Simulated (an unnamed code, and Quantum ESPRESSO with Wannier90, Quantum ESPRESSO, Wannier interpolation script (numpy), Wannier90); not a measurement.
**FeNi in the unnamed code and in Quantum ESPRESSO with Wannier90**

The same cell of FeNi goes through two programs. Which numbers are robust?

Program: unnamed code, and Quantum ESPRESSO with Wannier90. Level of theory: PBE, plane waves, spinors with spin–orbit coupling; Wannier interpolation. Results are calculated unless marked as measured.

This is a report of a sequence of runs, with most program output left out.

## (1) Set-up

Symmetry: Cmmm, No. 65, orthorhombic system. Conventional cell: a = 2.874 Å, b = 3.963 Å, c = 3.949 Å, α = 90.00°, β = 90.00°, γ = 90.00°. Nearest to Fe lie 4 Ni at 2.44 Å and 4 Fe at 2.45 Å. Nearest to Ni lie 4 Fe at 2.44 Å and 4 Ni at 2.45 Å. Farther neighbours are not listed.

As a file:

```cif
data_structure
_symmetry_space_group_name_H-M 'Cmmm'
_symmetry_Int_Tables_number 65
_cell_length_a 2.8740
_cell_length_b 3.9626
_cell_length_c 3.9493
_cell_angle_alpha 90.000
_cell_angle_beta 90.000
_cell_angle_gamma 90.000
_cell_volume 44.98
loop_
_atom_site_label
_atom_site_type_symbol
_atom_site_symmetry_multiplicity
_atom_site_Wyckoff_symbol
_atom_site_fract_x
_atom_site_fract_y
_atom_site_fract_z
_atom_site_occupancy
Fe1 Fe 2 a 0.00000 0.00000 0.00000 1
Ni1 Ni 2 c 0.50000 0.00000 0.50000 1
```

The cell is taken from the Materials Project. The cell comes from a database of computed structures and need not be a phase that has been made.

## (2) SCF on spinors, the unnamed code

Without spin–orbit coupling the anomalous Hall conductivity of a collinear magnet vanishes, so the run uses two-component states. It also sets the energy scale for the windows of the Wannier step. With the coupling on, the direction of the moments lowers the symmetry and decides which components may be finite. A path through the zone is solved too, as a test for the model.

Starting order: parallel moments, majority spin along (0.00, 0.00, 1.00).

File input.yaml:

```yaml
crystal:
  lattice:
    - [1.437016, -1.981312, 0.0]
    - [1.437016, 1.981312, 0.0]
    - [0.0, 0.0, 3.949288]
  atoms:
    - { symbol: Fe, position: [0.0, 0.0, 0.0], spin: 2.8, spin_axis: [0.0, 0.0, 1.0] }
    - { symbol: Ni, position: [0.5, 0.5, 0.5], spin: 1.0, spin_axis: [0.0, 0.0, 1.0] }
kpoints:
  mp_grid: { grid: [9, 9, 5] }
  band_path:
    path:
      - [0.0, 0.0, 0.0]
      - [-0.5, 0.5, 0.0]
      - [-0.3815096059, 0.6184903941, 0.0]
      - [0.3815096059, 0.3815096059, 0.0]
      - [0.0, 0.0, 0.0]
      - [0.0, 0.0, 0.5]
    npoints: 15
scf:
  occupations: { method: methfessel_paxton, width: 0.01 }
  n_extra_bands: 20
  max_iter: 120
hamiltonian:
  xc: pbe
  pseudopotentials: { kind: nc_fr }
magnetization:
  noncollinear: true
  spin_orbit: true
basis:
  ecutwfc: 1070.0
output:
  write_bands: true
  eigenvalues: true
checkpoint:
  write: ck
```

Launch:

```bash
$ dft run input.yaml --threads 2 --pin off --max-ram 6144MiB --backend cpu --events-out ev --progress --plain --runs-dir out
```

Wall time 76 s (2 threads of Arm Neoverse V2, shared host); peak memory 0.66 GiB; 2.5 min of CPU time.

Numbers from this step:

| Quantity | Value |
| --- | --- |
| Fermi energy | 18.60 eV |
| magnetization | 3.257 μB |

The run ends ferromagnetic, in the typed pattern.

The cutoff lies under the one recommended for these potentials, to save time; total energies need not be converged at it.

## (3) Overlaps and projections

Hall sums need up to millions of k-points, far too many to solve directly. Wannier functions carry the Hamiltonian from a coarse mesh to any point. States in the frozen window are kept exactly on the mesh, and the wide outer window gives the s and p orbitals states to project on.

Trial orbitals: Fe 4s, Fe 4p, Fe 3d, Ni 4s, Ni 4p and Ni 3d (36 spinor functions). The windows are counted from the Fermi energy of the run before: outer to 48.0 eV above it, frozen to 3.0 eV.

input.yaml, the sections that differ from step 2:

```yaml
kpoints:
  mp_grid: { grid: [9, 9, 5] }
checkpoint:
  read: ck
  post_process_only: true
output:
  wannier:
    kmesh: [6, 6, 4]
    projections:
      - { species: Fe, l: s, shell: 4 }
      - { species: Fe, l: p, shell: 4 }
      - { species: Fe, l: d, shell: 3 }
      - { species: Ni, l: s, shell: 4 }
      - { species: Ni, l: p, shell: 4 }
      - { species: Ni, l: d, shell: 3 }
    seedname: w
    disentanglement: { window: [9.47, 66.6], frozen_window: [9.47, 21.6] }
# crystal, scf, hamiltonian, magnetization, basis: as in step 2
```

Elapsed: 2.6 min, on 2 threads; peak memory 1.7 GiB; 5.1 min of CPU time.

The run warns that some states missed the solver's threshold; the test on the path below shows whether that reached the model.

The run wrote the overlaps, projections and energies for the next step.

## (4) Interpolation on dense meshes

Now the model is summed over the zone. Several meshes show the convergence; the finer ones use the symmetry of the state to skip equivalent points.

A script picks the subspace from the projections, lowers the spread by a short descent, and takes spin and orbital operators from the orthonormalised projections. Pairs of states closer than 0.02 eV are damped in the spin and orbital sums (the key broadening serves the optics alone). Meshes are rounded to multiples of the Wannier mesh, and the results are averaged over the point group, which imposes its zeros and equalities. The tops of the windows are set anew from the energies on the Wannier mesh. The key l_leaves_out drops the listed p shells from the orbital operator. Vectors are given as (σ_yz, σ_zx, σ_xy). The axis is that of the majority spin, which the programs print as a positive magnetization (up less down electrons); the magnetic moment of electrons points against their spin, so papers that count along it give the other sign.

File berry.in:

```
seed = w
model = projections
fermi_energy = 18.59659
temperature = 300
threads = 2
electrons = 18
moments = -0.000 -0.000 2.581  -0.000 0.000 0.678
meshes = 18 18 12  36 36 24  54 54 36
reduce_mesh = true
outer_window = 9.47 65.64
frozen_window = 9.47 21.60
subspace_iterations = 15
spread_steps = 150
start = atomic
l_leaves_out = 2 5  # p shells of the metals
broadening = 0.05
plane = -0.0 -0.5 -0.5  0 1 0  0 0 1
plane_points = 61
node_window = 0.2
node_mesh = 14
tight_binding_limit = true
bands_file = bands.tsv
path = 0 0 0  -0.5 0.5 0  -0.38150961 0.61849039 0  0.38150961 0.38150961 0  0 0 0  0 0 0.5
check_window = 1.5
```

Launch:

```bash
$ python berry.py berry.in
```

Run time: 87 s. Hardware: 2 threads; peak memory 0.72 GiB.

Counting electrons on the dense mesh moves the Fermi energy by -23 meV from the typed one; the mesh and smearing of the self-consistent run and the miss of the model all enter. All sums of the script use the moved value.

The model follows the run's bands within 1.5 eV of the Fermi energy to 5.5 meV r.m.s. and 50 meV at worst, inside the 50 and 400 meV that were set as limits.

On the meshes from coarse to fine the Hall conductivity along the spin axis at 300 K reads -478, -680 and -636 S/cm. The last step changes it by about 7 %.

On the meshes from coarse to fine the spin Hall component z:xy at 300 K reads 48, -8 and -27 (hbar/e) S/cm. The value is small, and the last step changes it by about 20.

T = 300 K, mesh [54, 54, 36]. The anomalous Hall conductivity, xy by shift of the Fermi energy, zero at the neutral filling:

| shift of the Fermi energy (eV) | anomalous Hall conductivity, xy (S/cm) |
| --- | --- |
| -1.50 | -742 |
| -1.35 | -780 |
| -1.20 | -1418 |
| -1.05 | -320 |
| -0.95 | -664 |
| -0.80 | -981 |
| -0.65 | -1077 |
| -0.50 | -904 |
| -0.35 | -716 |
| -0.20 | -424 |
| -0.05 | -474 |
| 0.00 | -636 |
| 0.05 | -626 |
| 0.20 | -560 |
| 0.35 | -258 |
| 0.50 | -153 |
| 0.65 | 80.9 |
| 0.80 | 66.3 |
| 0.95 | -117 |
| 1.05 | 37.9 |
| 1.20 | -124 |
| 1.35 | -251 |
| 1.50 | 121 |

T = 300 K, mesh [54, 54, 36]. Spin Hall conductivity, z:xy against shift of the Fermi energy, zero at the neutral filling:

| shift of the Fermi energy (eV) | spin Hall conductivity, z:xy ((hbar/e) S/cm) |
| --- | --- |
| -1.50 | -426 |
| -1.40 | 11.9 |
| -1.30 | 496 |
| -1.20 | 582 |
| -1.10 | 373 |
| -1.00 | 173 |
| -0.90 | 127 |
| -0.80 | 188 |
| -0.65 | 453 |
| -0.55 | 448 |
| -0.45 | 399 |
| -0.35 | 219 |
| -0.25 | 149 |
| -0.15 | 65.7 |
| -0.05 | 14.7 |
| 0.00 | -27.4 |
| 0.05 | -16.6 |
| 0.15 | -56.7 |
| 0.25 | 2 |
| 0.35 | 37.9 |
| 0.45 | 69.5 |
| 0.55 | 79.7 |
| 0.65 | 115 |
| 0.80 | 126 |
| 0.90 | 77 |
| 1.00 | 98.8 |
| 1.10 | 42.1 |
| 1.20 | 6.2 |
| 1.30 | -36.5 |
| 1.40 | -11.5 |
| 1.50 | 71 |

## (5) Self-consistent run, Quantum ESPRESSO

The second program starts from the same cell and the same pattern of moments (typed as fractions of the valence charge, somewhat larger).

Starting order: parallel moments, majority spin along (0.00, 0.00, 1.00).

File scf.in:

```
&control
  calculation = 'scf', prefix = 'w', outdir = './tmp', pseudo_dir = './pseudo'
/
&system
  ibrav = 0, nat = 2, ntyp = 2
  ecutwfc = 66
  occupations = 'smearing', smearing = 'fd', degauss = 0.003675
  nbnd = 55
  noncolin = .true., lspinorb = .true.
  starting_magnetization(1) = 0.262, angle1(1) = 0.0000, angle2(1) = 0.0000
  starting_magnetization(2) = 0.083, angle1(2) = 0.0000, angle2(2) = 0.0000
/
&electrons
  conv_thr = 1e-09, mixing_beta = 0.4, mixing_mode = 'local-TF', electron_maxstep = 100
/
CELL_PARAMETERS angstrom
 1.43701600 -1.98131200 0.00000000
 1.43701600 1.98131200 0.00000000
 0.00000000 0.00000000 3.94928800
ATOMIC_SPECIES
 Fe 1.0 Fe.upf
 Ni 1.0 Ni.upf
ATOMIC_POSITIONS crystal
 Fe 0.00000000 0.00000000 0.00000000
 Ni 0.50000000 0.50000000 0.50000000
K_POINTS automatic
 9 9 5 0 0 0
```

Launch:

```bash
$ OMP_NUM_THREADS=1 mpirun -n 2 pw.x -nk 2 -in scf.in > scf.out
```

Read from the output:

```yaml
fermi_energy: 18.59 eV
magnetization: 0, 0, 3.26 μB
absolute_magnetization: 3.55 μB
```

The run ends ferromagnetic, in the typed pattern.

## (6) States on the Wannier mesh

This interface needs every point of a uniform mesh, without symmetry, and many empty states for the outer window.

File nscf.in:

```
&control
  calculation = 'nscf', prefix = 'w', outdir = './tmp', pseudo_dir = './pseudo', verbosity = 'low'
/
&system
  ibrav = 0, nat = 2, ntyp = 2
  ecutwfc = 66
  occupations = 'smearing', smearing = 'fd', degauss = 0.003675
  nbnd = 90
  noncolin = .true., lspinorb = .true.
  starting_magnetization(1) = 0.262, angle1(1) = 0.0000, angle2(1) = 0.0000
  starting_magnetization(2) = 0.083, angle1(2) = 0.0000, angle2(2) = 0.0000
  nosym = .true., noinv = .true.
/
&electrons
  conv_thr = 1e-09, mixing_beta = 0.4, mixing_mode = 'local-TF', electron_maxstep = 100, diago_full_acc = .true.
/
CELL_PARAMETERS angstrom
 1.43701600 -1.98131200 0.00000000
 1.43701600 1.98131200 0.00000000
 0.00000000 0.00000000 3.94928800
ATOMIC_SPECIES
 Fe 1.0 Fe.upf
 Ni 1.0 Ni.upf
ATOMIC_POSITIONS crystal
 Fe 0.00000000 0.00000000 0.00000000
 Ni 0.50000000 0.50000000 0.50000000
K_POINTS crystal
144
 0.0000000000 0.0000000000 0.0000000000 0.00694444
 0.0000000000 0.0000000000 0.2500000000 0.00694444
 0.0000000000 0.0000000000 0.5000000000 0.00694444
 ... (the rest of the uniform mesh)
```

Launch:

```bash
$ OMP_NUM_THREADS=1 mpirun -n 2 pw.x -nk 2 -in nscf.in > nscf.out
```

## (7) The interface to Wannier90

Overlaps between neighbouring points give spreads and the position operator; the spin matrices serve the spin current.

File pw2wan.in:

```
&inputpp
  outdir = './tmp', prefix = 'w', seedname = 'w'
  write_mmn = .true., write_amn = .true., write_spn = .true., spn_formatted = .true.
/
```

Launch:

```bash
$ OMP_NUM_THREADS=1 mpirun -n 2 pw2wannier90.x -in pw2wan.in > pw2wannier90.out
```

## (8) Subspace and localisation

Wannier90 first disentangles the subspace, then fixes the gauge.

File w.win:

```
num_wann = 36
num_bands = 74
exclude_bands = 1-16
dis_win_max = 69.23
dis_froz_max = 21.59
dis_num_iter = 200
dis_conv_tol = 1e-7
dis_mix_ratio = 0.8
num_iter = 200
conv_tol = 1e-6
conv_window = 4
num_print_cycles = 50
guiding_centres = true
spinors = true
spn_formatted = true
write_u_matrices = true
begin projections
f=0.000000,0.000000,0.000000:s;p;d
f=0.500000,0.500000,0.500000:s;p;d
end projections
begin unit_cell_cart
ang
 1.43701600 -1.98131200 0.00000000
 1.43701600 1.98131200 0.00000000
 0.00000000 0.00000000 3.94928800
end unit_cell_cart
begin atoms_frac
Fe 0.00000000 0.00000000 0.00000000
Ni 0.50000000 0.50000000 0.50000000
end atoms_frac
mp_grid = 6 6 4
begin kpoints
 0.0000000000 0.0000000000 0.0000000000
 0.0000000000 0.0000000000 0.2500000000
 0.0000000000 0.0000000000 0.5000000000
 ... (the rest of the uniform mesh)
end kpoints
```

Launch:

```bash
$ OMP_NUM_THREADS=1 mpirun -n 2 wannier90.x w > wannier90.out
```

Numbers from this step:

```yaml
gauge_invariant_spread: 19.21 Å²
diagonal_spread: 0.009008 Å²
off_diagonal_spread: 4.963 Å²
total_spread: 24.19 Å²
```

Interpolated by postw90 (geninterp) along a path through the zone, the model misses the run's bands near the Fermi energy by 11 meV r.m.s. (96 meV at most).

## (9) Berry-phase sums

The same sums are made on Wannier90's model.

A script takes Wannier90's subspace and gauge as they are, with no iterations of its own, and reads the exact spin matrices. Pairs of states closer than 0.02 eV are damped in the spin and orbital sums (the key broadening serves the optics alone). Meshes are rounded to multiples of the Wannier mesh, and the results are averaged over the point group, which imposes its zeros and equalities. Vectors are given as (σ_yz, σ_zx, σ_xy). The axis is that of the majority spin, which the programs print as a positive magnetization (up less down electrons); the magnetic moment of electrons points against their spin, so papers that count along it give the other sign.

File berry.in:

```
seed = w
model = wannier90
reduce_mesh = true
fermi_energy = 18.59107
temperature = 300
threads = 2
electrons = 18
moments = 0.000 -0.000 2.681  0.000 0.000 0.668
meshes = 18 18 12  36 36 24  54 54 36
outer_window = 9.42 69.23
frozen_window = 9.42 21.59
broadening = 0.2
plane = -0.0 -0.5 -0.5  0 1 0  0 0 1
plane_points = 61
node_window = 0.2
node_mesh = 14
```

Launch:

```bash
$ python berry.py berry.in
```

Elapsed: 72 s, on 2 threads; peak memory 0.6 GiB.

Counting electrons on the dense mesh moves the Fermi energy by -27 meV from the typed one; the mesh and smearing of the self-consistent run and the miss of the model all enter. All sums of the script use the moved value.

The model follows the run's bands within 1.5 eV of the Fermi energy to 11 meV r.m.s. and 96 meV at worst, inside the 50 and 400 meV that were set as limits.

On the meshes from coarse to fine the Hall conductivity along the spin axis at 300 K reads -473, -911 and -607 S/cm. The last step changes it by about 50 %, so the sum is not converged.

On the meshes from coarse to fine the spin Hall component z:xy at 300 K reads 66, -6 and -32 (hbar/e) S/cm. The last step changes it by about 80 %, so the sum is not converged.

## (10) The two chains compared

Potentials: norm-conserving in the unnamed code, norm-conserving in Quantum ESPRESSO (the same PseudoDojo files). Cutoffs 1070 and 898 eV, self-consistent meshes 9×9×5 and 9×9×5, smearing 0.01 and 0.05 eV.

| quantity | unnamed code | Quantum ESPRESSO |
| --- | --- | --- |
| Hall conductivity along the spin axis (S/cm) | -636 | -607 |
| spin Hall conductivity ((hbar/e) S/cm) | -27 | -32 |
| miss along the path near the Fermi energy, r.m.s. (eV) | 0.005518 | 0.011 |

The runs together. Anomalous Hall conductivity against shift of the Fermi energy, zero at the neutral filling:

| shift of the Fermi energy (eV) | unnamed code (S/cm) | Quantum ESPRESSO (S/cm) |
| --- | --- | --- |
| -1.50 | -742 | -796 |
| -1.40 | -630 | -690 |
| -1.30 | -1341 | -1422 |
| -1.20 | -1418 | -1356 |
| -1.10 | -396 | -411 |
| -1.00 | -493 | -564 |
| -0.90 | -694 | -936 |
| -0.80 | -981 | -1089 |
| -0.65 | -1077 | -1146 |
| -0.55 | -875 | -819 |
| -0.45 | -912 | -796 |
| -0.35 | -716 | -719 |
| -0.25 | -588 | -556 |
| -0.15 | -234 | -340 |
| -0.05 | -474 | -484 |
| 0.00 | -636 | -607 |
| 0.05 | -626 | -610 |
| 0.15 | -674 | -625 |
| 0.25 | -444 | -401 |
| 0.35 | -258 | -211 |
| 0.45 | -166 | -143 |
| 0.55 | -112 | -104 |
| 0.65 | 80.9 | 131 |
| 0.80 | 66.3 | 84.8 |
| 0.90 | -110 | -108 |
| 1.00 | 32 | 64.1 |
| 1.10 | -98.1 | -78 |
| 1.20 | -124 | -209 |
| 1.30 | -258 | -276 |
| 1.40 | -82 | -156 |
| 1.50 | 121 | 51.1 |

## (11) Results

* Hall conductivity along the spin axis, the unnamed code: -636 S/cm
* Hall conductivity along the spin axis, Quantum ESPRESSO: -607 S/cm
* spin Hall conductivity, the unnamed code: -27 (hbar/e) S/cm
* spin Hall conductivity, Quantum ESPRESSO: -32 (hbar/e) S/cm

In words: The Hall conductivities, -636 and -607, differ by 4.6 % of the larger, which lies inside the last mesh step of the sums (304), so no difference between the programs is shown. At the Fermi energy the spin Hall values are small in both programs, -27 and -32. In doubt for the unnamed code: the Hall value (on a common mesh another Wannier model of this state gives -447 against -680 for one component) and the spin Hall value (the coarsest mesh lies far off, so two meshes alone agree; on the coarsest mesh the averaging over the point group removed a part that isn't small against it). A shift of the Fermi energy by ±0.1 eV moves the largest component of the unnamed-code model between -636 and -216 S/cm, so doping, disorder or another functional can change it much. In doubt for Quantum ESPRESSO: the Hall value (not converged in the mesh) and the spin Hall value (not converged in the mesh; on the coarsest mesh the averaging over the point group removed a part that isn't small against it). Over the scan the two curves (xy) lie furthest apart at a shift of -0.50 eV (-904 against -651), which is 14 % of the larger curve's peak. Both models are summed by one script on like meshes, so this tests the states and the Wannier functions, not the sum. The spin operators differ too: projected for the unnamed code, exact for Quantum ESPRESSO. postw90, at 0 K, on coarse meshes and at the typed Fermi energy (+27 meV from the one used above), gives a Hall vector of (1, 29, -616) S/cm on 14×14×8; sums at 0 K on such meshes scatter, so these are rough checks. The self-consistent runs give net moments of 3.26 and 3.26 μB a cell. In the results only the spin Hall component with the spin along the moments is given; where spin–orbit splittings are small, it also hangs on the damping of close pairs (0.02 eV here). Only the intrinsic part is computed; wherever there are carriers, scattering adds side-jump and skew parts of either sign. The typed magnetic state was kept; it was not shown to be the lowest, and a real sample may order otherwise. The cell comes from a database of computed structures and need not be a phase that has been made.

[Logs and program files are shortened in this print: banners, set-up blocks, solver, clock and traceback lines can be left out without a mark of their own.]

[Logs are printed without paths, hosts, clocks, repeated set-up lines and the standing remarks that a program may print on its own settings, such as how far it seeks lower states.]

[Hosts, paths, dates, database ids (printed as entryN), source tags and the programs' standing remarks are cut or masked in the printed files.]

[Where a cell is said to come from a database of computed structures, the database is the Materials Project.]

[Lattice constants of own cells that a recipe calls measured were typed without a cited source.]

[This study's Quantum ESPRESSO runs used version 7.5.]
